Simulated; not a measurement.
Records of electronic-structure calculations.

```cif
data_snse2
_symmetry_space_group_name_H-M 'P-3m1'
_symmetry_Int_Tables_number 164
_cell_length_a 3.8110
_cell_length_b 3.8110
_cell_length_c 6.1360
_cell_angle_alpha 90.000
_cell_angle_beta 90.000
_cell_angle_gamma 120.000
_cell_volume 77.18
loop_
_atom_site_label
_atom_site_type_symbol
_atom_site_symmetry_multiplicity
_atom_site_Wyckoff_symbol
_atom_site_fract_x
_atom_site_fract_y
_atom_site_fract_z
_atom_site_occupancy
Sn1 Sn 1 a 0.00000 0.00000 0.00000 1
Se1 Se 2 d 0.33333 0.66667 0.26144 1
_calc_subject 'SnSe2 (P-3m1): spin-orbit coupling beyond the local functionals'
_calc_method 'DFT, HSE06 with spin-orbit coupling, plane waves, PAW; PAW set soft_1 (and 1 further level or step)'
_calc_program 'unnamed code'
_calc_settings_of_one_run 'cutoff 420 eV, 6×6×2 k-mesh, smearing width 0.02 eV, PAW set soft 1'
_calc_cost '2 runs, 1.7 min in all on 1 × NVIDIA H100 80GB HBM3 (shared by 6 runs) with 3 threads of AMD EPYC 7R13 (Zen 3), shared host (the runs of this entry)'
_calc_notes 'Geometry: measured cell, ions relaxed with PBE. The lattice is static and excitons are left out.'
_calc_hse06 '1.17 eV'
_calc_hse06_soc '1.14 eV'
```

[Paths, hosts, dates, memory and timing lines, banners, echoed tables and standing remarks are left out of the program output.]

[Logs are printed without paths, hosts, clocks, repeated set-up lines and the standing remarks that a program may print on its own settings, such as how far it seeks lower states.]

[Runs of the session that timed out or met a known fault of the program may be left out.]

[Cells called generated may have been cut or substituted from an entry of the Crystallography Open Database or the Materials Project.]

[Hosts, paths, dates, database ids (printed as entryN), source tags and the programs' standing remarks are cut or masked in the printed files.]
